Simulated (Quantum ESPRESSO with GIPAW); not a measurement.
# CH3Cl: reducing one 1H shielding tensor by hand

A GIPAW calculation (PBEsol, plane-wave PAW, Quantum ESPRESSO with GIPAW in a patched development version; no macroscopic shape term) gives this shielding tensor, in ppm and Cartesian axes, for one H site of CH3Cl (atom 5; bound to C; site symmetry 1):

```
     21.159       -0.097       -3.973
     -0.946       17.661        2.324
     -4.809        1.994       22.060
```

The cell is the Cmc2_1 form of a database entry, atoms relaxed, static and at 0 K.

To turn shieldings into shifts, lines fitted to measured solids are used. 1H: δ = (29.71 − σ) / 1.204, zero at TMS, fitted to 11 measured values, from Ca(BH4)2, Ca(OH)2, CsH2PO4, LiBH4, LiH, MgH2, NaH, NaOH and NH4H2PO4, with a scatter of 0.61 ppm r.m.s., with σ taken with the shape term of a sphere (7.0 ppm here). Kinds of site that fitted badly were split off after the misses were seen, so the scatter is that of the points kept.

**Task.** Find the isotropic shielding, the principal values, span and skew, and the reduced anisotropy and asymmetry, and turn them into shifts.

1. The isotropic value is a third of the trace: (21.159 + 17.661 + 22.060) / 3 = 20.29 ppm.

2. Line positions depend to first order on the symmetric part alone, (σ + σᵀ)/2. The antisymmetric part, at most 0.42 ppm here, drops out. Less the isotropic value, the symmetric part is

```
      0.866       -0.522       -4.391
     -0.522       -2.632        2.159
     -4.391        2.159        1.767
```

3. For this traceless matrix D, let p = tr(D²)/6 = 9.871 and q = det(D)/2 = 26.05. With φ = arccos(q / p^(3/2)) / 3 = 10.96°, the eigenvalues are 2√p cos(φ + 120°·m): 6.17, -2.05 and -4.12. So σ11 = 16.17, σ22 = 18.24 and σ33 = 26.46 ppm.

4. Span Ω = σ33 − σ11 = 10.29 ppm. Skew κ = 3(σ_iso − σ22)/Ω = 0.60.

5. In the Haeberlen order, zz is the value farthest from σ_iso (26.46), yy the nearest (18.24). The reduced anisotropy is σ_zz − σ_iso = 6.17 ppm and η = (σ_yy − σ_xx)/(σ_zz − σ_iso) = 0.34.

6. On the shift scale δ = (29.71 − σ − 7.01) / 1.204: δ_iso = 2.00 ppm, δ11 = 5.42, δ22 = 3.70, δ33 = -3.12 ppm. From the shielding alone, a static powder pattern of a rigid site has its edges at δ11 and δ33 and its peak at δ22; dipolar couplings among these abundant spins would blur it. The line's scatter, 0.61 ppm, is the least error to expect on δ_iso. The slope was fitted to isotropic values, so its use on principal values is an assumption. The sphere's term is a rough estimate taken as isotropic; its anisotropy can move the principal values by a few ppm, most in hexagonal and trigonal cells, where this build's susceptibility is unreliable.

Wall times in the study that this comes from, which may hold more runs than are used here (PBEsol, H3CCl, 10 atoms, k-mesh 4×4×2, cutoff 55 Ry), all on 4 MPI ranks of Arm Neoverse N1, shared host:

| program | run | wall time |
| --- | --- | --- |
| Quantum ESPRESSO | SCF | 37 s |
| Quantum ESPRESSO's gipaw.x | NMR shieldings | 3.3 min |

Each time is that of one step. Some steps read the files of earlier runs, which need not all be listed here.

[Banner, clock, file and message-heading lines were taken out of the pw.x and gipaw.x logs.]

[Logs are printed without paths, hosts, clocks, repeated set-up lines and the standing remarks that a program may print on its own settings, such as how far it seeks lower states.]

[Hosts, paths, dates, database ids (printed as entryN), source tags and the programs' standing remarks are cut or masked in the printed files.]

[This study's Quantum ESPRESSO runs used a patched development version (8.0dev).]
